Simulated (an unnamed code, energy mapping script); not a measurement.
# Spin model of EuO in the rock-salt structure from collinear orders, part 2 of 2

How strongly do the moments of EuO in the rock-salt structure couple under PBEsol+U (3.96 eV)? The plan is to run several orders and fit a Heisenberg model.

PBEsol with U = 3.96 eV on Eu f, ortho-atomic projectors; plane waves, U on orthogonalised atomic orbitals unless named otherwise, collinear spin, no spin–orbit coupling.

So far. Step 4 (Order 2: compensated +−, cell A of 4 atoms): The run ends antiferromagnetic, 39.19 meV a magnetic atom above the parallel order of its cell (energies taken at zero occupation width, not the printed F). Step 5 (Order 3: parallel, cell B of 4 atoms): The run ends ferromagnetic. For each magnetic atom its energy differs from the parallel run of the first cell by -0.07 meV, an error that one common reference would have brought in.

## (6) Run 4 (compensated +−; cell B, 4 atoms)

This order reverses 6 of the 12 neighbours at 3.60 Å, 6 of the 6 neighbours at 5.08 Å and 12 of the 24 neighbours at 6.23 Å, counted for an average magnetic atom.

input.yaml

```yaml
crystal:
  lattice:
    - [0.0, -2.54273306, -2.54273306]
    - [-2.54273306, 0.0, -2.54273306]
    - [2.54273306, 2.54273306, -5.08546612]
  atoms:
    - { symbol: Eu, position: [0.5, 0.5, 0.5], spin: 7.0 }
    - { symbol: Eu, position: [0.0, 0.0, 0.0], spin: -7.0 }
    - { symbol: O, position: [0.75, 0.75, 0.75] }
    - { symbol: O, position: [0.25, 0.25, 0.25] }
magnetization:
  spin_polarized: true
kpoints:
  mp_grid: { grid: [13, 13, 13] }
hamiltonian:
  xc: pbesol
  hubbard:
    sites:
      - { species: Eu, l: f, u_eff: 3.96 }
      - { site: 0, l: f, u_eff: 3.96, starting_ns: [{ spin: up, occupation_matrix: eu1_major }, { spin: down, occupation_matrix: eu1_minor }] }
      - { site: 1, l: f, u_eff: 3.96, starting_ns: [{ spin: up, occupation_matrix: eu1_minor }, { spin: down, occupation_matrix: eu1_major }] }
    projectors: ortho-atomic
    occupation_matrices:
      eu1_major:
        matrix:
          - [0.976, 0.0, 0.0, 0.0, 0.0, 0.0, 0.0]
          - [0.0, 0.984, 0.0, 0.0, 0.0, 0.006, 0.0]
          - [0.0, 0.0, 0.984, 0.0, 0.0, 0.0, -0.006]
          - [0.0, 0.0, 0.0, 0.988, 0.0, 0.0, 0.0]
          - [0.0, 0.0, 0.0, 0.0, 0.977, 0.0, 0.0]
          - [0.0, 0.006, 0.0, 0.0, 0.0, 0.981, 0.0]
          - [0.0, 0.0, -0.006, 0.0, 0.0, 0.0, 0.981]
      eu1_minor:
        matrix:
          - [0.006, 0.0, 0.0, 0.0, 0.0, 0.0, 0.0]
          - [0.0, 0.004, 0.0, 0.0, 0.0, -0.002, 0.0]
          - [0.0, 0.0, 0.004, 0.0, 0.0, 0.0, 0.002]
          - [0.0, 0.0, 0.0, 0.002, 0.0, 0.0, 0.0]
          - [0.0, 0.0, 0.0, 0.0, 0.001, 0.0, 0.0]
          - [0.0, -0.002, 0.0, 0.0, 0.0, 0.005, 0.0]
          - [0.0, 0.0, 0.002, 0.0, 0.0, 0.0, 0.005]
scf:
  occupations: { method: fermi_dirac, width: 0.05 }
output:
  eigenvalues: true
```

Launch:

```
$ dft run input.yaml --threads 4 --pin off --max-ram 8192MiB --backend cpu --events-out ev --progress --plain --runs-dir out
```

Numbers of over 12 decimals in the logs are rounded to 6 here.

What it wrote:

```text
[...]
Crystal: 4 atoms, lattice volume = 65.760 Å³
Basis set: ecut = 420 eV, 1273 PW (Γ)
Bands: 36, of which v1, the nominal top of the filled ones, is band 23 counted from 1 (22 counted from 0)
Symmetry: 4 space group operations
k-points: 595 of 2197
[...]
Starting moments: Σ|m| = 14 μB on 2 of 4 sites
[...]
k-point 1 ↑: bands = [... 19 lower, 13.2508, 13.4363, 13.5219, 13.5219, 14.7580, 16.4828, 16.6407, 16.6407, ... 9 higher]
  k-point 2 ↑: bands = [... 19 lower, 13.2508, 13.4160, 13.5058, 13.5058, 14.9940, 16.4229, 16.7301, 16.7301, ... 9 higher]
  k-point 594 ↓: bands = [... 19 lower, 13.1234, 13.1420, 13.2679, 13.3490, 15.2065, 16.2032, 18.0306, 18.4488, ... 9 higher]
Occupation matrices written to <dir>
[key lines of the parts left out:]
SCF converged after 16 iterations
Magnetization: 0.0000 μB (23.0000 up, 23.0000 down)
Free energy (F): -18456.102935 eV
Fermi energy:    13.665502 eV
```

It took 56 s on 4 threads of Arm Neoverse V2, shared host; peak memory 2.4 GiB.

The run ends antiferromagnetic, 40.98 meV a magnetic atom above the parallel order of its cell (energies taken at zero occupation width, not the printed F).

## (7) Order 5: parallel, cell C of 6 atoms

The parallel order again, as the reference for this cell.

input.yaml

```yaml
crystal:
  lattice:
    - [0.0, 2.54273306, 2.54273306]
    - [0.0, 2.54273306, -2.54273306]
    - [-7.62819918, -2.54273306, 0.0]
  atoms:
    - { symbol: Eu, position: [0.0, 0.0, 0.0], spin: 7.0 }
    - { symbol: Eu, position: [0.333333333, 0.333333333, 0.666666667], spin: 7.0 }
    - { symbol: Eu, position: [0.666666667, 0.666666667, 0.333333333], spin: 7.0 }
    - { symbol: O, position: [0.833333333, 0.833333333, 0.666666667] }
    - { symbol: O, position: [0.166666667, 0.166666667, 0.333333333] }
    - { symbol: O, position: [0.5, 0.5, 0.0] }
magnetization:
  spin_polarized: true
kpoints:
  mp_grid: { grid: [11, 11, 11] }
hamiltonian:
  xc: pbesol
  hubbard:
    sites:
      - { species: Eu, l: f, u_eff: 3.96 }
      - { site: 0, l: f, u_eff: 3.96, starting_ns: [{ spin: up, occupation_matrix: eu1_major }, { spin: down, occupation_matrix: eu1_minor }] }
      - { site: 1, l: f, u_eff: 3.96, starting_ns: [{ spin: up, occupation_matrix: eu1_major }, { spin: down, occupation_matrix: eu1_minor }] }
      - { site: 2, l: f, u_eff: 3.96, starting_ns: [{ spin: up, occupation_matrix: eu1_major }, { spin: down, occupation_matrix: eu1_minor }] }
    projectors: ortho-atomic
    occupation_matrices:
      eu1_major:
        matrix:
          - [0.976, 0.0, 0.0, 0.0, 0.0, 0.0, 0.0]
          - [0.0, 0.984, 0.0, 0.0, 0.0, 0.006, 0.0]
          - [0.0, 0.0, 0.984, 0.0, 0.0, 0.0, -0.006]
          - [0.0, 0.0, 0.0, 0.988, 0.0, 0.0, 0.0]
          - [0.0, 0.0, 0.0, 0.0, 0.977, 0.0, 0.0]
          - [0.0, 0.006, 0.0, 0.0, 0.0, 0.981, 0.0]
          - [0.0, 0.0, -0.006, 0.0, 0.0, 0.0, 0.981]
      eu1_minor:
        matrix:
          - [0.006, 0.0, 0.0, 0.0, 0.0, 0.0, 0.0]
          - [0.0, 0.004, 0.0, 0.0, 0.0, -0.002, 0.0]
          - [0.0, 0.0, 0.004, 0.0, 0.0, 0.0, 0.002]
          - [0.0, 0.0, 0.0, 0.002, 0.0, 0.0, 0.0]
          - [0.0, 0.0, 0.0, 0.0, 0.001, 0.0, 0.0]
          - [0.0, -0.002, 0.0, 0.0, 0.0, 0.005, 0.0]
          - [0.0, 0.0, 0.002, 0.0, 0.0, 0.0, 0.005]
scf:
  occupations: { method: fermi_dirac, width: 0.05 }
output:
  eigenvalues: true
```

What it wrote:

```text
[...]
Crystal: 6 atoms, lattice volume = 98.640 Å³
Basis set: ecut = 420 eV, 1925 PW (Γ)
Bands: 54, of which v1, the nominal top of the filled ones, is band 35 counted from 1 (34 counted from 0)
Symmetry: 24 space group operations
k-points: 216 of 1331
[...]
Starting moments: Σ|m| = 21 μB on 3 of 6 sites
[...]
k-point 1 ↑: bands = [... 31 lower, 12.9931, 12.9931, 13.0178, 13.0745, 13.1342, 13.1342, 13.1353, 13.5323, ... 15 higher]
  k-point 2 ↑: bands = [... 31 lower, 12.9967, 12.9967, 13.0025, 13.1158, 13.1227, 13.1227, 13.1271, 13.5212, ... 15 higher]
  k-point 215 ↓: bands = [... 31 lower, 19.9293, 20.5371, 21.2647, 21.2666, 21.2855, 21.3263, 21.3498, 21.3675, ... 15 higher]
Occupation matrices written to <dir>
[key lines of the parts left out:]
SCF converged after 16 iterations
Magnetization: 21.0000 μB (45.0000 up, 24.0000 down)
Free energy (F): -27684.276973 eV
Fermi energy:    13.720111 eV
```

Elapsed: 56 s, on 4 threads; peak memory 1.9 GiB.

The run ends ferromagnetic. For each magnetic atom its energy differs from the parallel run of the first cell by 0.06 meV, an error that one common reference would have brought in.

## (8) Uncompensated ++− start in cell C (6 atoms)

This order reverses 5.33 of the 12 neighbours at 3.60 Å, 1.33 of the 6 neighbours at 5.08 Å and 16 of the 24 neighbours at 6.23 Å, counted for an average magnetic atom.

input.yaml: that of step 7 with these lines changed.

```diff
@@ -8,3 +8,3 @@
     - { symbol: Eu, position: [0.333333333, 0.333333333, 0.666666667], spin: 7.0 }
-    - { symbol: Eu, position: [0.666666667, 0.666666667, 0.333333333], spin: 7.0 }
+    - { symbol: Eu, position: [0.666666667, 0.666666667, 0.333333333], spin: -7.0 }
     - { symbol: O, position: [0.833333333, 0.833333333, 0.666666667] }
@@ -23,3 +23,3 @@
       - { site: 1, l: f, u_eff: 3.96, starting_ns: [{ spin: up, occupation_matrix: eu1_major }, { spin: down, occupation_matrix: eu1_minor }] }
-      - { site: 2, l: f, u_eff: 3.96, starting_ns: [{ spin: up, occupation_matrix: eu1_major }, { spin: down, occupation_matrix: eu1_minor }] }
+      - { site: 2, l: f, u_eff: 3.96, starting_ns: [{ spin: up, occupation_matrix: eu1_minor }, { spin: down, occupation_matrix: eu1_major }] }
     projectors: ortho-atomic
```

What it wrote:

```text
[...]
Crystal: 6 atoms, lattice volume = 98.640 Å³
Basis set: ecut = 420 eV, 1925 PW (Γ)
Bands: 54, of which v1, the nominal top of the filled ones, is band 35 counted from 1 (34 counted from 0)
Symmetry: 8 space group operations
k-points: 216 of 1331
[...]
Starting moments: Σ|m| = 21 μB on 3 of 6 sites
[...]
k-point 1 ↑: bands = [... 31 lower, 13.1618, 13.1618, 13.5212, 13.5720, 13.5720, 13.6675, 13.6675, 13.6771, ... 15 higher]
  k-point 2 ↑: bands = [... 31 lower, 13.1516, 13.1516, 13.4735, 13.5730, 13.5730, 13.5768, 13.6589, 13.6589, ... 15 higher]
  k-point 215 ↓: bands = [... 31 lower, 13.8680, 14.8894, 15.7239, 18.0524, 18.6428, 18.8104, 19.3692, 19.8170, ... 15 higher]
Occupation matrices written to <dir>
[key lines of the parts left out:]
SCF converged after 17 iterations
Magnetization: 7.0100 μB (38.0050 up, 30.9950 down)
Free energy (F): -27684.190036 eV
Fermi energy:    13.700971 eV
```

Elapsed: 52 s, on 4 threads; peak memory 2 GiB.

The run ends ferrimagnetic, 28.89 meV a magnetic atom above the parallel order of its cell (energies taken at zero occupation width, not the printed F).

## (9) Order 7: parallel, cell D of 6 atoms

The parallel order again, as the reference for this cell.

This run holds the same structure in another cell (c 8.041 → 8.808 Å, α 102.9 → 90.0°, β 102.9 → 90.0°, γ 90.0 → 120.0°).

input.yaml: that of step 8 with these lines changed.

```diff
@@ -3,11 +3,11 @@
     - [0.0, 2.54273306, 2.54273306]
-    - [0.0, 2.54273306, -2.54273306]
-    - [-7.62819918, -2.54273306, 0.0]
+    - [-2.54273306, 0.0, -2.54273306]
+    - [-5.08546612, -5.08546612, 5.08546612]
   atoms:
     - { symbol: Eu, position: [0.0, 0.0, 0.0], spin: 7.0 }
-    - { symbol: Eu, position: [0.333333333, 0.333333333, 0.666666667], spin: 7.0 }
-    - { symbol: Eu, position: [0.666666667, 0.666666667, 0.333333333], spin: -7.0 }
-    - { symbol: O, position: [0.833333333, 0.833333333, 0.666666667] }
-    - { symbol: O, position: [0.166666667, 0.166666667, 0.333333333] }
-    - { symbol: O, position: [0.5, 0.5, 0.0] }
+    - { symbol: Eu, position: [0.333333333, 0.666666667, 0.666666667], spin: 7.0 }
+    - { symbol: Eu, position: [0.666666667, 0.333333333, 0.333333333], spin: 7.0 }
+    - { symbol: O, position: [0.666666667, 0.333333333, 0.833333333] }
+    - { symbol: O, position: [0.0, 0.0, 0.5] }
+    - { symbol: O, position: [0.333333333, 0.666666667, 0.166666667] }
 magnetization:
@@ -15,3 +15,3 @@
 kpoints:
-  mp_grid: { grid: [11, 11, 11] }
+  mp_grid: { grid: [13, 13, 5] }
 hamiltonian:
@@ -23,3 +23,3 @@
       - { site: 1, l: f, u_eff: 3.96, starting_ns: [{ spin: up, occupation_matrix: eu1_major }, { spin: down, occupation_matrix: eu1_minor }] }
-      - { site: 2, l: f, u_eff: 3.96, starting_ns: [{ spin: up, occupation_matrix: eu1_minor }, { spin: down, occupation_matrix: eu1_major }] }
+      - { site: 2, l: f, u_eff: 3.96, starting_ns: [{ spin: up, occupation_matrix: eu1_major }, { spin: down, occupation_matrix: eu1_minor }] }
     projectors: ortho-atomic
```

What it wrote:

```text
[...]
Crystal: 6 atoms, lattice volume = 98.640 Å³
Basis set: ecut = 420 eV, 1889 PW (Γ)
Bands: 54, of which v1, the nominal top of the filled ones, is band 35 counted from 1 (34 counted from 0)
Symmetry: 12 space group operations
k-points: 231 of 845
[...]
Starting moments: Σ|m| = 21 μB on 3 of 6 sites
[...]
k-point 1 ↑: bands = [... 31 lower, 13.1189, 13.1189, 13.1385, 13.1437, 13.1474, 13.1529, 13.1545, 13.1545, ... 15 higher]
  k-point 2 ↑: bands = [... 31 lower, 13.0703, 13.0703, 13.1283, 13.1283, 13.1397, 13.1416, 13.1424, 13.1482, ... 15 higher]
  k-point 230 ↓: bands = [... 31 lower, 20.3291, 20.6552, 20.6879, 20.7077, 21.1226, 21.1565, 21.2234, 21.2813, ... 15 higher]
Occupation matrices written to <dir>
[key lines of the parts left out:]
SCF converged after 16 iterations
Magnetization: 21.0000 μB (45.0000 up, 24.0000 down)
Free energy (F): -27684.277393 eV
Fermi energy:    13.719572 eV
```

Run time: 64 s. Hardware: 4 threads; peak memory 2 GiB.

The run ends ferromagnetic. For each magnetic atom its energy differs from the parallel run of the first cell by -0.11 meV, an error that one common reference would have brought in.

## (10) Uncompensated ++− start in cell D (6 atoms)

This order reverses 4 of the 12 neighbours at 3.60 Å, 4 of the 6 neighbours at 5.08 Å and 12 of the 24 neighbours at 6.23 Å, counted for an average magnetic atom.

input.yaml: that of step 9 with these lines changed.

```diff
@@ -8,3 +8,3 @@
     - { symbol: Eu, position: [0.333333333, 0.666666667, 0.666666667], spin: 7.0 }
-    - { symbol: Eu, position: [0.666666667, 0.333333333, 0.333333333], spin: 7.0 }
+    - { symbol: Eu, position: [0.666666667, 0.333333333, 0.333333333], spin: -7.0 }
     - { symbol: O, position: [0.666666667, 0.333333333, 0.833333333] }
@@ -23,3 +23,3 @@
       - { site: 1, l: f, u_eff: 3.96, starting_ns: [{ spin: up, occupation_matrix: eu1_major }, { spin: down, occupation_matrix: eu1_minor }] }
-      - { site: 2, l: f, u_eff: 3.96, starting_ns: [{ spin: up, occupation_matrix: eu1_major }, { spin: down, occupation_matrix: eu1_minor }] }
+      - { site: 2, l: f, u_eff: 3.96, starting_ns: [{ spin: up, occupation_matrix: eu1_minor }, { spin: down, occupation_matrix: eu1_major }] }
     projectors: ortho-atomic
```

What it wrote:

```text
[...]
Crystal: 6 atoms, lattice volume = 98.640 Å³
Basis set: ecut = 420 eV, 1889 PW (Γ)
Bands: 54, of which v1, the nominal top of the filled ones, is band 35 counted from 1 (34 counted from 0)
Symmetry: 4 space group operations
k-points: 231 of 845
[...]
Starting moments: Σ|m| = 21 μB on 3 of 6 sites
[...]
k-point 1 ↑: bands = [... 31 lower, 13.1944, 13.2199, 13.2715, 13.2715, 13.5091, 13.5816, 13.5816, 14.7616, ... 15 higher]
  k-point 2 ↑: bands = [... 31 lower, 13.1944, 13.2218, 13.2905, 13.2905, 13.4673, 13.5449, 13.5449, 15.3775, ... 15 higher]
  k-point 230 ↓: bands = [... 31 lower, 13.8034, 16.0764, 17.1426, 18.3053, 18.6158, 18.7276, 19.6040, 20.1138, ... 15 higher]
Occupation matrices written to <dir>
[key lines of the parts left out:]
SCF converged after 17 iterations
Magnetization: 7.0056 μB (38.0028 up, 30.9972 down)
Free energy (F): -27684.191557 eV
Fermi energy:    13.679685 eV
```

It took 56 s on 4 threads; peak memory 2.1 GiB; 3.6 min of CPU time.

The run ends ferrimagnetic, 28.63 meV a magnetic atom above the parallel order of its cell (energies taken at zero occupation width, not the printed F).

## (11) From energies to couplings

Each energy difference is a sum of couplings weighted by the pairs that the order reverses. A few near shells are fitted to the differences by least squares. Energies are those extrapolated to zero occupation width, not the free energies F.

The orders that converged (zero: parallel moments in the same cell):

```tsv
order	atoms	energy (meV a magnetic atom)	moments (μB)	moments kept as typed	opposed neighbours at 3.60, 5.08, 6.23 Å
parallel in cell A	4	0.00	6.70	yes	0, 0, 0
compensated +− in cell A	4	39.19	6.67	yes	8, 0, 16
parallel in cell B	4	0.00	6.70	yes	0, 0, 0
compensated +− in cell B	4	40.98	6.68	yes	6, 6, 12
parallel in cell C	6	0.00	6.70	yes	0, 0, 0
uncompensated ++− in cell C	6	28.89	6.67 to 6.69	yes	5.33, 1.33, 16
parallel in cell D	6	0.00	6.70	yes	0, 0, 0
uncompensated ++− in cell D	6	28.63	6.68 to 6.69	yes	4, 4, 12
```

Couplings from the energies, with E = −Σ J e·e over ordered pairs:

```tsv
pair	distance (Å)	neighbours	J (meV)
Eu–Eu	3.60	12	2.31
Eu–Eu	5.08	6	1.00
Eu–Eu	6.23	24	0.0638
```

These orders cannot tell some unfitted shells from fitted ones: the value at 3.60 Å holds J(3.60) − 2 J(7.19) and the value at 6.23 Å holds J(6.23) + J(7.19); other unfitted shells add to the values wholly or in part.

Adding the shell at 8.04 Å gives 2.2, 0.97, 0.066 and 0.049 meV and a mean-field temperature of 272 K, an exact solve that tests nothing.

In mean field these couplings order at 273 K, at q = 0 (the pattern repeats with the chemical cell).

## (12) Monte Carlo

Mean field ignores fluctuations and overstates the ordering temperature, so the model is also sampled. The heat capacity peaks where order sets in.

Classical unit spins with these couplings on 8×8×8 copies of a cell that holds the lowest order (512 spins), heat-bath sweeps, cooled from random directions, 1009 sweeps to settle and 3027 measured at each temperature, averaged over 4 runs.

```tsv
T (K)	order along the lowest pattern	net moment	heat capacity (k_B a spin)
32.7	0.95	0.95	1.04
56.0	0.92	0.92	1.09
90.8	0.85	0.85	1.16
114	0.81	0.81	1.28
137	0.76	0.76	1.30
172	0.65	0.65	1.74
195	0.56	0.56	1.99
219	0.43	0.43	2.17
242	0.23	0.23	1.25
277	0.12	0.12	0.37
300	0.10	0.10	0.24
```

The smoothed heat capacity peaks at 215 K.

## (13) Comparison

The first set of orders, under PBEsol+U (1.98 eV), took 26 min of CPU time summed over its finished orders (seed run apart), these 24 min.

```tsv
quantity	this set	first set
J at 3.60 Å, meV	2.31	2.88
J at 5.08 Å, meV	1.00	1.41
J at 6.23 Å, meV	0.0638	-0.0471
ordering temperature, mean field, K	273	324
heat-capacity peak, Monte Carlo, K	215	253
```

The coupling that led in the first set goes from 2.88 to 2.31 meV.

## (14) Outcome

```yaml
lowest_order_tried: parallel
largest_fitted_value_a_combination_of_shells_eu_eu_at_3p60_a: 2.31 meV
ordering_temperature_mean_field: 273 K
heat_capacity_peak_monte_carlo: 215 K
```

What this shows: Of the orders tried, EuO in the rock-salt structure prefers parallel moments under PBEsol+U (3.96 eV), and the heat capacity of the fitted model peaks near 215 K (Monte Carlo, classical spins). The coupling at 3.60 Å is 0.80 times that of the first set, at 0.93 times the CPU time. The largest fitted value is 2.3 meV, at 3.60 Å. It is a combination of shells that these orders cannot split, so neither its size nor its sign can be laid on that pair alone. The orders also reverse pairs at 7.19 Å, which are not fitted, so the fitted values hold their part too. With 4 differences for 3 couplings the fit misses by 0.60 meV at most, a small part of the spread. In the fitted orders moments change by up to 0.39 % against the parallel run of the same cell, so their size stays put. Monte Carlo puts the peak at 0.79 of the mean-field temperature, since mean field leaves out fluctuations. In tests on simple cubic and body-centred models such peaks lay 5 to 6 % under the bulk value. The parallel order holds 7 μB a magnetic atom, spin 3.5; the common factor (S+1)/S would raise the classical 215 K to 277 K, a correction that often overshoots. The classical value and the one scaled by (S+1)/S differ by a factor of 1.3, so closeness of either to the measured temperature is partly a matter of convention. The cell was built from a prototype and relaxed; a distortion that needs a larger cell, or another structure that the compound may prefer, is not captured.

Comparison with the measured values:

| quantity | measured | PBEsol+U | PBEsol+U (3.96 eV), Monte Carlo | PBEsol+U (3.96 eV), Monte Carlo × (S+1)/S |
| --- | --- | --- | --- | --- |
| lattice constant a (Å) | 5.144 | 5.085 (-1.1 %) | - | - |
| ordering temperature (spin model) (K) | 69 | - | 215 (+211.7 %) | 277 (+300.8 %) |

Measured values from arxiv:0903.1632 (2009) and arxiv:1611.07465 (2016).

**Verdict.** The lattice constant a is off by -1.1 %. The ordering temperature is off by +211.7 % at PBEsol+U (3.96 eV), Monte Carlo: a clear miss. The grades are ours: good and fair within 0.7 and 1.5 % for the lattice constant a. For lattice constants the calculation has a static lattice, without zero-point motion or thermal expansion (measured at up to 300 K).

[Logs and program files are shortened in this print: banners, set-up blocks, solver, clock and traceback lines can be left out without a mark of their own.]

[Logs are printed without paths, hosts, clocks, repeated set-up lines and the standing remarks that a program may print on its own settings, such as how far it seeks lower states.]

[Hosts, paths, dates, database ids (printed as entryN), source tags and the programs' standing remarks are cut or masked in the printed files.]

[Where a cell is said to come from a database of computed structures, the database is the Materials Project.]
